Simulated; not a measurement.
# Bilayer T-PtS2: surface electronic structure, part 2 of 2

Wanted: the bands by layer, the work function or ionisation potential, and valence spectra of bilayer T-PtS2. Spin–orbit coupling is left out of the bands unless a step names it.

DFT, PBE, plane-wave PAW, default files, scalar-relativistic.

So far, gap on the k-mesh (eV): step 2 (the crystal that the slab is cut from) 0.840.

### Step 4. Layer-resolved bands, DOS and potential (continued)

This run's widths, added to any smearing of the DOS itself: Gaussian 0.3 eV, Lorentzian 0.05 eV plus 0.08 an eV of depth. Table of intensity by binding energy, zero at the valence-band maximum; values in % of the maximum within 13 eV:

```csv
binding energy (eV),150 eV,1486.7 eV,5950 eV
-1.0,1.54,1.10,1.04
-0.5,2.37,1.51,1.41
0.0,12.8,4.68,3.86
0.5,25.4,10.2,8.62
1.0,76.7,30.7,25.8
1.5,98.2,48.1,42.3
2.0,80.3,49.5,45.5
2.5,63.6,52.3,50.2
3.0,77.6,99.3,99.2
3.5,40.8,48.4,47.9
4.0,56.9,65.9,65.0
4.5,77.4,76.6,74.8
5.0,61.2,52.5,50.9
5.5,66.2,53.3,51.4
6.0,77.1,69.3,67.1
6.5,66.6,55.8,53.9
7.0,42.1,29.9,28.7
7.5,18.3,12.6,12.1
8.0,7.88,5.69,5.50
8.5,4.87,3.56,3.44
9.0,3.81,2.72,2.64
9.5,3.48,2.39,2.31
10.0,3.61,2.36,2.29
10.5,4.23,2.64,2.55
11.0,5.62,3.36,3.25
11.5,8.69,5.01,4.85
12.0,16.2,9.16,8.84
12.5,34.0,19.0,18.3
13.0,53.5,29.9,28.9
13.5,46.5,26.0,25.4
14.0,31.5,17.3,17.2
14.5,20.8,11.2,11.3
15.0,13.1,7.03,7.23
15.5,7.68,4.17,4.28
16.0,4.64,2.56,2.60
16.5,3.11,1.74,1.75
17.0,2.26,1.28,1.28
```

Maxima picked by a test of local sharpness, so broad peaks and shoulders can be missing; peaks within 0.45 eV of a curve's cut are left out. Valence peaks, by row:

```csv
photon energy (eV),binding energy (eV),height (% of the maximum within 13 eV),main shell,its share (%)
150,13.11,54.42,S 3s,92.19
150,6.112,78.36,S 3p,69.93
150,4.412,78.17,S 3p,63.68
150,2.912,80.04,S 3p,58.58
150,1.362,100,S 3p,87.23
1487,13.11,30.49,S 3s,76.46
1487,6.112,70.73,Pt 5d,88.49
1487,4.362,79.92,Pt 5d,89.54
1487,3.012,100,Pt 5d,92.68
1487,2.112,50.26,Pt 5d,83.23
1487,1.662,49.54,Pt 5d,79.83
5950,13.11,29.47,S 3s,74.04
5950,6.112,68.53,Pt 5d,94.06
5950,4.362,78.26,Pt 5d,94.17
5950,3.012,100,Pt 5d,95.44
5950,2.162,46.61,Pt 5d,92.46
```

From the valence-band maximum. Planar mean, electrostatic potential against z:

```csv
z (Å),"planar mean, electrostatic potential (eV)"
0.0,5.46
0.5,5.46
1.0,5.46
1.5,5.46
2.0,5.46
2.5,5.46
3.0,5.46
3.5,5.46
4.0,5.46
4.5,5.46
5.0,5.44
5.5,5.39
6.0,5.15
6.5,4.02
7.0,-1.03
7.5,-5.98
8.0,-8.31
8.5,-12.7
9.0,-14.2
9.5,-10.1
10.0,-6.85
10.5,-3.23
11.0,2.46
11.5,1.11
12.0,-5.02
12.5,-7.64
13.0,-11.6
13.5,-14.6
14.0,-11.0
14.5,-7.35
15.0,-4.93
15.5,1.45
16.0,4.61
16.5,5.28
17.0,5.42
17.5,5.45
18.0,5.46
18.5,5.46
19.0,5.46
19.5,5.46
20.0,5.46
20.5,5.46
21.0,5.46
21.5,5.46
22.0,5.46
```

Shapes are the site's partial DOS without matrix elements, which overweights lines from ligand s bands. Intensity against emission energy less the core level's binding energy, zero at the valence-band maximum; read off at these points; values in % of the unpolarised maximum:

```csv
emission energy less the core level's binding energy (eV),S K-beta,"S K-beta, E along x","S K-beta, E along y","S K-beta, E along z","S L2,3",Pt L-beta5
-17.0,0.738,0.678,0.678,0.858,4.39,8.14
-16.0,1.08,0.931,0.931,1.38,9.67,9.93
-15.0,1.87,1.49,1.49,2.64,27.1,12.2
-14.0,2.91,2.26,2.26,4.20,65.5,14.8
-13.0,3.10,2.39,2.39,4.52,97.9,17.5
-12.0,2.43,2.17,2.17,2.96,36.4,20.4
-11.0,2.58,2.61,2.61,2.51,10.6,24.4
-10.0,3.63,3.87,3.87,3.15,4.91,30.5
-9.0,6.37,7.00,7.00,5.11,2.99,40.0
-8.0,16.1,18.2,18.2,12.0,2.48,53.6
-7.0,47.9,54.7,54.7,34.4,4.34,70.1
-6.0,72.0,81.5,81.5,53.1,7.67,85.7
-5.0,67.9,68.6,68.6,66.4,10.2,96.4
-4.0,58.7,61.1,61.1,54.0,7.34,100.0
-3.0,64.8,65.1,65.1,64.0,6.99,95.3
-2.0,92.0,76.4,76.4,123,5.10,82.9
-1.6,99.8,82.6,82.6,134,4.00,76.3
-1.5,99.8,82.9,82.9,134,3.73,74.6
-1.0,82.4,68.6,68.6,110,2.36,65.9
0.0,25.2,19.2,19.2,37.3,1.11,49.1
1.0,7.03,5.84,5.84,9.42,0.364,35.7
```

Recipe: projected DOS times atomic cross section and asymmetry factor (unpolarised light, 54.7° from the beam), occupied states only, Fermi edge at 300 K, a Lorentzian width of 0.05 eV growing by 0.08 eV per eV of binding energy, and a resolution of 0.3 eV. Each atom is damped by exp[−depth/(λ cos θ)], θ = 0° from the normal, λ from the universal curve. Curves are cut 10 eV under the photon energy, above any shell that the free atom's threshold puts out of reach, or at the lower edge of the window: 17.1 eV at 150 eV, 17.1 eV at 1486.7 eV and 17.1 eV at 5950 eV. A star in tables and legends marks shells that hold the states left over by the projection (1.0 % of the filled ones), a stand-in for orbitals that the files don't project on. Matrix elements of the solid and inelastic losses aren't modelled, nor non-dipole terms, which matter above 3 keV.

Share of each shell in the spectrum's area (%), by photon energy:

```csv
shell,150 eV,1486.7 eV,5950 eV
S 3s,23.1,14.4,14.0
S 3p,58.1,8.8,2.5
Pt 6s,0.4,0.8,2.1
Pt 5d,18.4,75.9,81.2
```

Regions along c: top from 13.0 to 18.8 Å, middle from 9.3 to 13.0 Å.

States with weight above 0.08 nearest the zero at K of the zone, within the window kept, -7.5 to 5.5 eV (levels that the program groups as degenerate share a row):

```csv
E (eV),"weight, total","weight, top","weight, middle"
-4.42,2.00,0.77,0.45
-4.30,2.00,0.75,0.48
-3.67,1.00,0.31,0.37
-3.41,1.00,0.38,0.23
-3.39,1.00,0.39,0.23
-2.73,1.00,0.25,0.51
-1.88,2.00,0.73,0.53
-1.48,2.00,0.79,0.41
0.93,2.00,0.73,0.53
1.92,2.00,0.62,0.75
```

States with weight above 0.08 nearest the zero at Γ of the zone, within the window kept, -7.5 to 5.5 eV (levels that the program groups as degenerate share a row):

```csv
E (eV),"weight, total","weight, top","weight, middle"
-3.80,2.00,0.78,0.43
-3.77,2.00,0.78,0.42
-2.33,1.00,0.25,0.50
-1.70,1.00,0.40,0.21
-1.69,1.00,0.39,0.23
-1.41,2.00,0.50,1.00
-1.12,2.00,0.57,0.86
-0.21,1.00,0.21,0.58
1.99,2.00,0.67,0.65
2.54,2.00,0.65,0.71
```

States with weight above 0.08 nearest the zero at M of the zone, within the window kept, -7.5 to 5.5 eV (levels that the program groups as degenerate share a row):

```csv
E (eV),"weight, total","weight, top","weight, middle"
-3.02,1.00,0.40,0.20
-2.91,1.00,0.39,0.21
-2.77,1.00,0.30,0.40
-2.60,1.00,0.41,0.17
-2.50,1.00,0.44,0.12
-1.59,1.00,0.22,0.55
1.63,1.00,0.35,0.30
1.67,1.00,0.32,0.36
2.14,1.00,0.37,0.26
2.44,1.00,0.31,0.37
```

The largest force component on a free atom is 0.131 eV/Å. The relaxation held a dispersion term that this run leaves out, so the two needn't agree; the term doesn't enter the levels.

### Step 5. Density and potential on the grid

The density, the localisation function and the potential are written on the grid, to look at the bonding.

input.yaml

```yaml
crystal:
  lattice:
    - [3.561024357, 0.0, 0.0]
    - [-1.7805121785, 3.0839375566, 0.0]
    - [0.0, 0.0, 22.3264152]
  atoms:
    - { symbol: S, position: [0.3333333333, 0.6666666667, 0.6599141162] }
    - { symbol: Pt, position: [0.0, 0.0, 0.6042914612] }
    - { symbol: S, position: [0.6666666667, 0.3333333333, 0.5501402884] }
    - { symbol: S, position: [0.3333333333, 0.6666666667, 0.4498597116] }
    - { symbol: Pt, position: [0.0, 0.0, 0.3957085388] }
    - { symbol: S, position: [0.6666666667, 0.3333333333, 0.3400858838] }
kpoints:
  mp_grid: { grid: [12, 12, 1] }
scf:
  occupations: { method: fermi_dirac, width: 0.02 }
  n_extra_bands: 8
hamiltonian:
  xc: pbe
  pseudopotentials: { kind: paw }
output:
  forces: true
  write_density: true
  write_potential: true
  elf: true
  volumetric_format: npy
```

Run with:

```
$ dft run input.yaml --threads 2 --pin off --max-ram 4096MiB --backend cpu --events-out ev --progress --plain --runs-dir out
```

It took 4.2 s on 2 threads of Intel Xeon Platinum 8488C (Sapphire Rapids), shared host; peak memory 0.6 GiB; 8.1 s of CPU time.

This step gave:

```
ionisation potential, upper face                                    : 5.499 eV
upper vacuum level less the lowest empty level (Kohn–Sham affinity) : 4.731 eV
ionisation potential, lower face                                    : 5.499 eV
```

Electrostatic potential energy in the ca plane at fractional y = 0.000, with atoms of Pt within 0.2 Å of it. With pseudopotentials it is smooth inside the atoms' cores, unlike the true potential.

Ten even steps from '0' (-67 eV) to '9' (7 eV), each cell a mean:
```
99999999999999999999972001699999996100179999
99999999999999999999986335899999998533589999
99999999999999999999998888999999999888899999
99999999999999999999899999989999989999998999
99999999999999999999889999889999988999988999
99999999999999999999999999999999999999999999
99999999999999999999997667899999998766789999
99999999999999999999983003799999997300379999
99999999999999999999961000599999995100169999
```
Columns run along c (16.0 Å, from fractional 0.01 to 0.73 of the cell; values clipped at the 3rd and 97th percentile), rows up along a (3.6 Å). Atoms in or near the plane, at fractional coordinates: Pt at (0.60, 0.00), Pt at (0.40, 0.00).

Valence density in the ca plane at fractional y = 0.000, with atoms of Pt within 0.2 Å of it. It is the smooth field of the valence electrons, not physical close to the nuclei.

Values in units of 1e0 e/Å³, 5 rows by 16 columns, each cell a mean:
```
0.0 0.0 0.0 0.0 0.0 0.0 0.0 0.4 5.4 2.4 0.1 0.1 1.3 6.1 0.8 0.0
0.0 0.0 0.0 0.0 0.0 0.0 0.1 0.3 0.6 0.4 0.2 0.1 0.4 0.6 0.3 0.1
0.0 0.0 0.0 0.0 0.0 0.0 0.1 0.3 0.2 0.3 0.3 0.2 0.4 0.2 0.4 0.1
0.0 0.0 0.0 0.0 0.0 0.0 0.1 0.3 1.2 0.6 0.1 0.1 0.5 1.3 0.4 0.1
0.0 0.0 0.0 0.0 0.0 0.0 0.0 0.5 7.3 3.3 0.1 0.1 1.8 8.2 1.1 0.0
```
Columns run along c (16.0 Å, from fractional 0.01 to 0.73 of the cell), rows up along a (3.6 Å). Atoms in or near the plane, at fractional coordinates: Pt at (0.60, 0.00), Pt at (0.40, 0.00).

ELF in the ca plane at fractional y = 0.000, with atoms of Pt within 0.2 Å of it. It is the smooth field of the valence electrons, not physical close to the nuclei.

Ten even steps from '0' (0.00) to '9' (0.70), each cell a mean:
```
00000000000000000001358998632000136899853100
00000000000000000012335775432100234577533210
00000000000000001356764334565212565433467653
00000000000000024799985225798424898522589997
00000000000000025899985225898424898522589998
00000000000000013578875334787313787433578875
00000000000000000134544554453101354455445432
00000000000000000001346897432000134799643200
00000000000000000001369999742000247999963100
```
Columns run along c (16.0 Å, from fractional 0.01 to 0.73 of the cell), rows up along a (3.6 Å). Atoms in or near the plane, at fractional coordinates: Pt at (0.60, 0.00), Pt at (0.40, 0.00).

### Step 6. Results

| Quantity | Value |
| --- | --- |
| ionisation potential | 5.46 eV |
| electron affinity (Kohn–Sham) | 4.74 eV |

What this shows: The valence top of bilayer T-PtS2 lies 5.46 eV below the vacuum and the lowest empty level 4.74 eV. The gap on the path is indirect, from a point between K and Γ to a point between Γ and M. At 1486.7 eV the valence spectrum has its highest listed peaks within 13 eV at 1.7 eV (Pt 5d), 2.1 eV (Pt 5d), 3.0 eV (Pt 5d), 4.4 eV (Pt 5d) and 6.1 eV (Pt 5d). The shell named is the one with most of the intensity, cross sections included, not always the one with most states there. Where the k-mesh misses a band edge that the path finds, ionisation potential and affinity are moved to the path's edges (step: bands). Spin–orbit coupling is left out, which matters for the heavy atoms here. The affinity uses the Kohn–Sham gap, which is too small, so the true affinity is lower and the true ionisation potential usually higher.

[Logs are printed without paths, hosts, clocks, repeated set-up lines and the standing remarks that a program may print on its own settings, such as how far it seeks lower states.]

[Hosts, paths, dates, database ids (printed as entryN), source tags and the programs' standing remarks are cut or masked in the printed files.]

[Maps of the electrostatic potential energy from the program leave out the sawtooth potential of an applied field or a dipole correction, so their vacuum need not be flat; work functions include it.]
